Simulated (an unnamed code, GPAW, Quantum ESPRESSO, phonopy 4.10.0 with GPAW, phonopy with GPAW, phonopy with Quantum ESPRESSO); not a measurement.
# ZrB2 (P6/mmm): what a setting does to phonons from forces, part 2 of 2

Which setting is enough for the force constants of ZrB2 (P6/mmm)?

Quantum ESPRESSO 7.5; DFT LDA, scalar-relativistic, plane waves, JTH PAW pseudopotentials (first level; the others are named where they enter).

So far, highest optical zone-centre mode (no LO-TO term) (cm⁻¹): step 5 (from forces to phonons, Quantum ESPRESSO LDA (own cell)) 796; step 7 (from forces to phonons, cutoff 800 eV, LDA, phonopy 4.10.0 with GPAW) 797.

## (10) From forces to phonons, cutoff 200 eV

Level of this step: DFT LDA, scalar-relativistic, plane waves, GPAW PAW setups (phonopy 4.10.0 with GPAW).

phonons.py reads:

```python
import numpy as np
import phonopy

ph = phonopy.load('phonopy_disp.yaml', produce_fc=False, is_nac=False)
f = np.load('forces.npy')
ph.forces = f - f.mean(axis=1, keepdims=True)
ph.produce_force_constants()
ph.symmetrize_force_constants()
ph.run_qpoints([[0, 0, 0]])
print('THz', np.round(ph.qpoints.frequencies[0], 3))
ph.set_irreps([0, 0, 0], degeneracy_tolerance=0.05)
ph.show_irreps()
```

The run is started by

```console
> python phonons.py
```

The program printed:

```text
THz [-0.     0.     0.    14.081 14.081 14.68  16.903 27.742 27.742]

-------------------------------
  Irreducible representations
-------------------------------
q-point: [0. 0. 0.]
Point group: 6/mmm
Point group at q-point: 6/mmm

Original rotation matrices:

     1         2         3         4         5         6
 --------  --------  --------  --------  --------  --------
  1  0  0  -1  0  0   1 -1  0  -1  1  0   0 -1  0   0  1  0
  0  1  0   0 -1  0   1  0  0  -1  0  0   1 -1  0  -1  1  0
  0  0  1   0  0 -1   0  0  1   0  0 -1   0  0  1   0  0 -1

     7         8         9        10        11        12
 --------  --------  --------  --------  --------  --------
[...]
13        14        15        16        17        18
 --------  --------  --------  --------  --------  --------
[...]
19        20        21        22        23        24
[...]
Transformation matrix:

 1.000  0.000  0.000
 0.000  1.000  0.000
 0.000  0.000  1.000

Rotation matrices after transformation matrix:

     E         i        C6        S3        C3        S6
[...]
C2        sgh       C3        S6        C6        S3
[...]
C2''       sgv       C2'       sgd      C2''       sgv
 --------  --------  --------  --------  --------  --------
[...]
C2'       sgd      C2''       sgv       C2'       sgd
 --------  --------  --------  --------  --------  --------
[...]
1  0  0  -1  0  0   1 -1  0  -1  1  0   0 -1  0   0  1  0
  0  0 -1   0  0  1   0  0 -1   0  0  1   0  0 -1   0  0  1

Character table:

  1 (   0.000): Not found. Try adjusting tolerance value in IRREPS.
    ( 3,   0.0) ( 3, 180.0) ( 2,   0.0) ( 2, 180.0) ( 0,   0.0) ( 0,   0.0)
    ( 1, 180.0) ( 1,   0.0) ( 0,   0.0) ( 0,   0.0) ( 2,   0.0) ( 2, 180.0)
    ( 1, 180.0) ( 1,   0.0) ( 1, 180.0) ( 1,   0.0) ( 1, 180.0) ( 1,   0.0)
[...]
4 (  14.081): E1u
[...]
6 (  14.680): A2u
[...]
7 (  16.903): B1g
[...]
8 (  27.742): E2g
[...]
( 0,   0.0) ( 0,   0.0) ( 0,   0.0) ( 0,   0.0) ( 0,   0.0) ( 0,   0.0)
    ( 0,   0.0) ( 0,   0.0) ( 0,   0.0) ( 0,   0.0) ( 0,   0.0) ( 0,   0.0)
```

The highest optical mode goes from 796 cm⁻¹ in the first run to 925 cm⁻¹ in the same cell.

## (11) Side by side: Quantum ESPRESSO LDA JTH PAW 40 (own cell) and GPAW LDA 200

Modes are paired by rank here, not by symmetry.

Worked out from the results:

* root-mean-square difference: 74.99 cm⁻¹
* largest difference: 129.4 cm⁻¹

Mode numbers are those of the first run; the acoustic modes at Γ are left out. Frequencies side by side, by row:

```tsv
q (reciprocal lattice)	mode	Quantum ESPRESSO LDA JTH PAW 40 (own cell) (cm⁻¹)	GPAW LDA 200 (cm⁻¹)
0 0 0	4	468.5	469.7
0 0 0	5	468.5	469.7
0 0 0	6	489.5	489.7
0 0 0	7	579.6	563.8
0 0 0	8	796	925.4
0 0 0	9	796	925.4
```

The largest difference on the solved modes is 129.4 cm⁻¹, 16 % of the first level's highest frequency, between 796 and 925 cm⁻¹ as paired by rank.

## (12) Forces on displaced atoms, cutoff 300 eV

forces.py reads:

```python
import os
import numpy as np
from ase.io import read, write
from gpaw import GPAW, PW, FermiDirac
from glob import glob
from ase.parallel import parprint, world

def calculator(label):
    return GPAW(mode=PW(300), xc='LDA', kpts={'size': (15, 15, 12), 'gamma': True}, occupations=FermiDirac(0.1),
                convergence={'forces': 1e-4, 'density': 1e-7}, maxiter=200, txt=label + '.txt')

forces = []
for name in sorted(glob('POSCAR-*')):
    atoms = read(name, format='vasp')
    atoms.calc = calculator(name.replace('POSCAR', 'disp'))
    forces.append(atoms.get_forces())
    parprint(name, 'energy', round(atoms.get_potential_energy(), 6), 'eV  largest force', round(float(abs(forces[-1]).max()), 5), 'eV/A', flush=True)
if world.rank == 0:
    np.save('forces.npy', np.array(forces))
```

POSCAR reads:

```
Zr B 
 1.0000000000000000
     3.1322125028572096    0.0000000000000000    0.0000000000000000
    -1.5661062764286056    2.7125755830918252    0.0000000000000000
     0.0000000000000000    0.0000000000000000    3.4882754999999999
 Zr  B  
   1   2
Direct
  0.0000000000000000  0.0000000000000000  0.0000000000000000
  0.3333333333333333  0.6666666666666666  0.5000000000000000
  0.6666666666666666  0.3333333333333333  0.5000000000000000
```

displace.py reads:

```python
import phonopy
from phonopy.interface.calculator import read_crystal_structure, write_supercells_with_displacements

cell, info = read_crystal_structure('POSCAR', interface_mode='vasp')
ph = phonopy.Phonopy(cell, supercell_matrix=[1, 1, 1], primitive_matrix='P')
ph.generate_displacements(distance=0.02)
write_supercells_with_displacements('vasp', ph.supercell, ph.supercells_with_displacements)
ph.save('phonopy_disp.yaml')
print(len(ph.supercells_with_displacements), 'displaced supercells of', len(ph.supercell), 'atoms')
```

The run is started by

```console
> python displace.py
> mpirun -n 4 gpaw python forces.py
```

The program printed:

```text
POSCAR-001 energy -25.895839 eV  largest force 0.22888 eV/A
POSCAR-002 energy -25.896257 eV  largest force 0.20279 eV/A
```

The largest force components lie between 0.20 and 0.23 eV/Å.

## (13) From forces to phonons, cutoff 300 eV

phonons.py is that of step 10.

The run is started by

```console
> python phonons.py
```

The program printed:

```text
THz [-0.     0.     0.    14.025 14.025 14.674 17.459 22.96  22.96 ]

-------------------------------
  Irreducible representations
-------------------------------
q-point: [0. 0. 0.]
Point group: 6/mmm
Point group at q-point: 6/mmm

Original rotation matrices:

     1         2         3         4         5         6
 --------  --------  --------  --------  --------  --------
  1  0  0  -1  0  0   1 -1  0  -1  1  0   0 -1  0   0  1  0
  0  1  0   0 -1  0   1  0  0  -1  0  0   1 -1  0  -1  1  0
  0  0  1   0  0 -1   0  0  1   0  0 -1   0  0  1   0  0 -1

     7         8         9        10        11        12
 --------  --------  --------  --------  --------  --------
[...]
13        14        15        16        17        18
 --------  --------  --------  --------  --------  --------
[...]
19        20        21        22        23        24
[...]
Transformation matrix:

 1.000  0.000  0.000
 0.000  1.000  0.000
 0.000  0.000  1.000

Rotation matrices after transformation matrix:

     E         i        C6        S3        C3        S6
[...]
C2        sgh       C3        S6        C6        S3
[...]
C2''       sgv       C2'       sgd      C2''       sgv
 --------  --------  --------  --------  --------  --------
[...]
C2'       sgd      C2''       sgv       C2'       sgd
 --------  --------  --------  --------  --------  --------
[...]
1  0  0  -1  0  0   1 -1  0  -1  1  0   0 -1  0   0  1  0
  0  0 -1   0  0  1   0  0 -1   0  0  1   0  0 -1   0  0  1

Character table:

  1 (  -0.000): Not found. Try adjusting tolerance value in IRREPS.
    ( 3,   0.0) ( 3, 180.0) ( 2,   0.0) ( 2, 180.0) ( 0,   0.0) ( 0,   0.0)
    ( 1, 180.0) ( 1,   0.0) ( 0,   0.0) ( 0,   0.0) ( 2,   0.0) ( 2, 180.0)
    ( 1, 180.0) ( 1,   0.0) ( 1, 180.0) ( 1,   0.0) ( 1, 180.0) ( 1,   0.0)
[...]
4 (  14.025): E1u
[...]
6 (  14.674): A2u
[...]
7 (  17.459): B1g
[...]
8 (  22.960): E2g
[...]
( 0,   0.0) ( 0,   0.0) ( 0,   0.0) ( 0,   0.0) ( 0,   0.0) ( 0,   0.0)
    ( 0,   0.0) ( 0,   0.0) ( 0,   0.0) ( 0,   0.0) ( 0,   0.0) ( 0,   0.0)
```

The highest optical mode goes from 796 cm⁻¹ in the first run to 766 cm⁻¹ in the same cell.

## (14) The two compared: Quantum ESPRESSO LDA JTH PAW 40 (own cell) and GPAW LDA 300

Modes are paired by rank here, not by symmetry.

Worked out from the results:

```
root-mean-square difference : 17.43 cm⁻¹
largest difference          : 30.12 cm⁻¹
```

Mode numbers are those of the first run; the acoustic modes at Γ are left out. Frequencies side by side, by row:

```tsv
q (reciprocal lattice)	mode	Quantum ESPRESSO LDA JTH PAW 40 (own cell) (cm⁻¹)	GPAW LDA 300 (cm⁻¹)
0 0 0	4	468.5	467.8
0 0 0	5	468.5	467.8
0 0 0	6	489.5	489.5
0 0 0	7	579.6	582.4
0 0 0	8	796	765.9
0 0 0	9	796	765.9
```

The largest difference on the solved modes is 30.1 cm⁻¹, 3.8 % of the first level's highest frequency, between 796 and 766 cm⁻¹ as paired by rank.

## (15) Forces on displaced atoms, cutoff 400 eV

forces.py, as its differences from that of step 12:

```diff
@@ -8,3 +8,3 @@
 def calculator(label):
-    return GPAW(mode=PW(300), xc='LDA', kpts={'size': (15, 15, 12), 'gamma': True}, occupations=FermiDirac(0.1),
+    return GPAW(mode=PW(400), xc='LDA', kpts={'size': (15, 15, 12), 'gamma': True}, occupations=FermiDirac(0.1),
                 convergence={'forces': 1e-4, 'density': 1e-7}, maxiter=200, txt=label + '.txt')
```

POSCAR is that of step 12.

displace.py is that of step 12.

The run is started by

```console
> python displace.py
> mpirun -n 4 gpaw python forces.py
```

The program printed:

```text
POSCAR-001 energy -26.322665 eV  largest force 0.22251 eV/A
POSCAR-002 energy -26.322965 eV  largest force 0.21633 eV/A
```

The largest force component is 0.22 eV/Å.

## (16) Force constants by phonopy, cutoff 400 eV

phonons.py is that of step 13.

The run is started by

```console
> python phonons.py
```

The program printed:

```text
THz [-0.    -0.     0.    13.946 13.946 14.459 17.249 23.974 23.974]

-------------------------------
  Irreducible representations
-------------------------------
q-point: [0. 0. 0.]
Point group: 6/mmm
Point group at q-point: 6/mmm

Original rotation matrices:

     1         2         3         4         5         6
 --------  --------  --------  --------  --------  --------
  1  0  0  -1  0  0   1 -1  0  -1  1  0   0 -1  0   0  1  0
  0  1  0   0 -1  0   1  0  0  -1  0  0   1 -1  0  -1  1  0
  0  0  1   0  0 -1   0  0  1   0  0 -1   0  0  1   0  0 -1

     7         8         9        10        11        12
 --------  --------  --------  --------  --------  --------
[...]
13        14        15        16        17        18
 --------  --------  --------  --------  --------  --------
[...]
19        20        21        22        23        24
[...]
Transformation matrix:

 1.000  0.000  0.000
 0.000  1.000  0.000
 0.000  0.000  1.000

Rotation matrices after transformation matrix:

     E         i        C6        S3        C3        S6
[...]
C2        sgh       C3        S6        C6        S3
[...]
C2''       sgv       C2'       sgd      C2''       sgv
 --------  --------  --------  --------  --------  --------
[...]
C2'       sgd      C2''       sgv       C2'       sgd
 --------  --------  --------  --------  --------  --------
[...]
1  0  0  -1  0  0   1 -1  0  -1  1  0   0 -1  0   0  1  0
  0  0 -1   0  0  1   0  0 -1   0  0  1   0  0 -1   0  0  1

Character table:

  1 (  -0.000): Not found. Try adjusting tolerance value in IRREPS.
    ( 3,   0.0) ( 3, 180.0) ( 2,   0.0) ( 2, 180.0) ( 0,   0.0) ( 0,   0.0)
    ( 1, 180.0) ( 1,   0.0) ( 0,   0.0) ( 0,   0.0) ( 2,   0.0) ( 2, 180.0)
    ( 1, 180.0) ( 1,   0.0) ( 1, 180.0) ( 1,   0.0) ( 1, 180.0) ( 1,   0.0)
[...]
4 (  13.946): E1u
[...]
6 (  14.459): A2u
[...]
7 (  17.249): B1g
[...]
8 (  23.974): E2g
[...]
( 0,   0.0) ( 0,   0.0) ( 0,   0.0) ( 0,   0.0) ( 0,   0.0) ( 0,   0.0)
    ( 0,   0.0) ( 0,   0.0) ( 0,   0.0) ( 0,   0.0) ( 0,   0.0) ( 0,   0.0)
```

The highest optical mode goes from 796 cm⁻¹ in the first run to 800 cm⁻¹ in the same cell.

## (17) Side by side: Quantum ESPRESSO LDA JTH PAW 40 (own cell) and GPAW LDA 400

Modes are paired by rank here, not by symmetry.

Numbers from this step:

- root-mean-square difference: 4.47 cm⁻¹
- largest difference: 7.23 cm⁻¹

Mode numbers are those of the first run; the acoustic modes at Γ are left out. Frequencies side by side, by row:

```tsv
q (reciprocal lattice)	mode	Quantum ESPRESSO LDA JTH PAW 40 (own cell) (cm⁻¹)	GPAW LDA 400 (cm⁻¹)
0 0 0	4	468.5	465.2
0 0 0	5	468.5	465.2
0 0 0	6	489.5	482.3
0 0 0	7	579.6	575.4
0 0 0	8	796	799.7
0 0 0	9	796	799.7
```

The largest difference on the solved modes is 7.2 cm⁻¹, 0.91 % of the first level's highest frequency, between 490 and 482 cm⁻¹ as paired by rank.

## (18) Displaced cells, cutoff 550 eV

forces.py, as its differences from that of step 15:

```diff
@@ -8,3 +8,3 @@
 def calculator(label):
-    return GPAW(mode=PW(400), xc='LDA', kpts={'size': (15, 15, 12), 'gamma': True}, occupations=FermiDirac(0.1),
+    return GPAW(mode=PW(550), xc='LDA', kpts={'size': (15, 15, 12), 'gamma': True}, occupations=FermiDirac(0.1),
                 convergence={'forces': 1e-4, 'density': 1e-7}, maxiter=200, txt=label + '.txt')
```

POSCAR is that of step 15.

displace.py is that of step 15.

The run is started by

```console
> python displace.py
> mpirun -n 4 gpaw python forces.py
```

The program printed:

```text
POSCAR-001 energy -26.431852 eV  largest force 0.2241 eV/A
POSCAR-002 energy -26.432169 eV  largest force 0.21524 eV/A
```

The largest force component is 0.22 eV/Å.

## (19) Force constants by phonopy, cutoff 550 eV

phonons.py is that of step 16.

The run is started by

```console
> python phonons.py
```

The program printed:

```text
THz [-0.     0.     0.    13.975 13.975 14.51  17.305 23.883 23.883]

-------------------------------
  Irreducible representations
-------------------------------
q-point: [0. 0. 0.]
Point group: 6/mmm
Point group at q-point: 6/mmm

Original rotation matrices:

     1         2         3         4         5         6
 --------  --------  --------  --------  --------  --------
  1  0  0  -1  0  0   1 -1  0  -1  1  0   0 -1  0   0  1  0
  0  1  0   0 -1  0   1  0  0  -1  0  0   1 -1  0  -1  1  0
  0  0  1   0  0 -1   0  0  1   0  0 -1   0  0  1   0  0 -1

     7         8         9        10        11        12
 --------  --------  --------  --------  --------  --------
[...]
13        14        15        16        17        18
 --------  --------  --------  --------  --------  --------
[...]
19        20        21        22        23        24
[...]
Transformation matrix:

 1.000  0.000  0.000
 0.000  1.000  0.000
 0.000  0.000  1.000

Rotation matrices after transformation matrix:

     E         i        C6        S3        C3        S6
[...]
C2        sgh       C3        S6        C6        S3
[...]
C2''       sgv       C2'       sgd      C2''       sgv
 --------  --------  --------  --------  --------  --------
[...]
C2'       sgd      C2''       sgv       C2'       sgd
 --------  --------  --------  --------  --------  --------
[...]
1  0  0  -1  0  0   1 -1  0  -1  1  0   0 -1  0   0  1  0
  0  0 -1   0  0  1   0  0 -1   0  0  1   0  0 -1   0  0  1

Character table:

  1 (  -0.000): Not found. Try adjusting tolerance value in IRREPS.
    ( 3,   0.0) ( 3, 180.0) ( 2,   0.0) ( 2, 180.0) ( 0,   0.0) ( 0,   0.0)
    ( 1, 180.0) ( 1,   0.0) ( 0,   0.0) ( 0,   0.0) ( 2,   0.0) ( 2, 180.0)
    ( 1, 180.0) ( 1,   0.0) ( 1, 180.0) ( 1,   0.0) ( 1, 180.0) ( 1,   0.0)
[...]
4 (  13.975): E1u
[...]
6 (  14.510): A2u
[...]
7 (  17.305): B1g
[...]
8 (  23.883): E2g
[...]
( 0,   0.0) ( 0,   0.0) ( 0,   0.0) ( 0,   0.0) ( 0,   0.0) ( 0,   0.0)
    ( 0,   0.0) ( 0,   0.0) ( 0,   0.0) ( 0,   0.0) ( 0,   0.0) ( 0,   0.0)
```

The highest optical mode goes from 796.0 cm⁻¹ in the first run to 796.7 cm⁻¹ in the same cell.

## (20) Side by side: Quantum ESPRESSO LDA JTH PAW 40 (own cell) and GPAW LDA 550

Modes are paired by rank here, not by symmetry.

Numbers from this step:

```yaml
root_mean_square_difference: 2.84 cm⁻¹
largest_difference: 5.51 cm⁻¹
```

Mode numbers are those of the first run; the acoustic modes at Γ are left out. Frequencies side by side, by row:

```tsv
q (reciprocal lattice)	mode	Quantum ESPRESSO LDA JTH PAW 40 (own cell) (cm⁻¹)	GPAW LDA 550 (cm⁻¹)
0 0 0	4	468.5	466.2
0 0 0	5	468.5	466.2
0 0 0	6	489.5	484
0 0 0	7	579.6	577.2
0 0 0	8	796	796.7
0 0 0	9	796	796.7
```

The largest difference on the solved modes is 5.5 cm⁻¹, 0.69 % of the first level's highest frequency, between 490 and 484 cm⁻¹ as paired by rank.

## (21) All levels side by side

Results are set side by side.

Optical modes at the zone centre, no LO-TO term. Levels:

```tsv
level	volume (Å³/atom)	highest (cm⁻¹)	median (cm⁻¹)	lowest optical (cm⁻¹)	imaginary modes
Quantum ESPRESSO LDA JTH PAW 40 (own cell)	9.879	796	534.6	468.5	0
GPAW LDA 800	9.879	797	530.6	466.1	0
GPAW LDA 200	9.879	925.4	526.7	469.7	0
GPAW LDA 300	9.879	765.9	535.9	467.8	0
GPAW LDA 400	9.879	799.7	528.8	465.2	0
GPAW LDA 550	9.879	796.7	530.6	466.2	0
```

The highest mode spans 765.9 to 925.4 cm⁻¹ over the rows.

## (22) Summary of results

| Item | Value |
| --- | --- |
| space group after relaxation | P6/mmm |
| highest and lowest optical mode, Quantum ESPRESSO LDA JTH PAW 40 (own cell) | 796 and 468 cm⁻¹ |
| highest and lowest optical mode, GPAW LDA 800 | 797 and 466 cm⁻¹ |
| highest and lowest optical mode, GPAW LDA 200 | 925 and 470 cm⁻¹ |
| highest and lowest optical mode, GPAW LDA 300 | 766 and 468 cm⁻¹ |
| highest and lowest optical mode, GPAW LDA 400 | 800 and 465 cm⁻¹ |
| highest and lowest optical mode, GPAW LDA 550 | 797 and 466 cm⁻¹ |
| highest optical zone-centre mode (no LO-TO term) (first level) | 796.0 cm⁻¹ |

In words: Beside GPAW LDA 800, GPAW LDA 400 and GPAW LDA 550 hold all modes within the tolerance of 8 cm⁻¹, while GPAW LDA 200 moves one by 128.4 cm⁻¹. Against the plane-wave reference GPAW LDA 800 misses by 0.36 % of its highest frequency (root mean square), an offset that the series doesn't resolve (program, basis, potentials). With Quantum ESPRESSO LDA the optical modes of ZrB2 at the zone centre run from 469 to 796 cm⁻¹, so it is stable at Γ. No row of the table has an imaginary mode at the zone centre; other wavevectors were not solved. All members share one cell. These are harmonic frequencies at zero temperature: anharmonic shifts and linewidths and thermal expansion are left out. In a metal the frequencies hang on the k mesh and the smearing, most of all near Kohn anomalies. The unnamed code's run uses PAW files made for PBE under another functional. The electrons are smeared by 0.1 eV in the forces, which acts like an electron temperature; in a metal or semimetal, modes can move by several per cent with it and with the k mesh.

[Host names and launcher messages were left out of these logs when they were recorded.]

[Logs are printed without paths, hosts, clocks, repeated set-up lines and the standing remarks that a program may print on its own settings, such as how far it seeks lower states.]

[Hosts, paths, dates, database ids (printed as entryN), source tags and the programs' standing remarks are cut or masked in the printed files.]
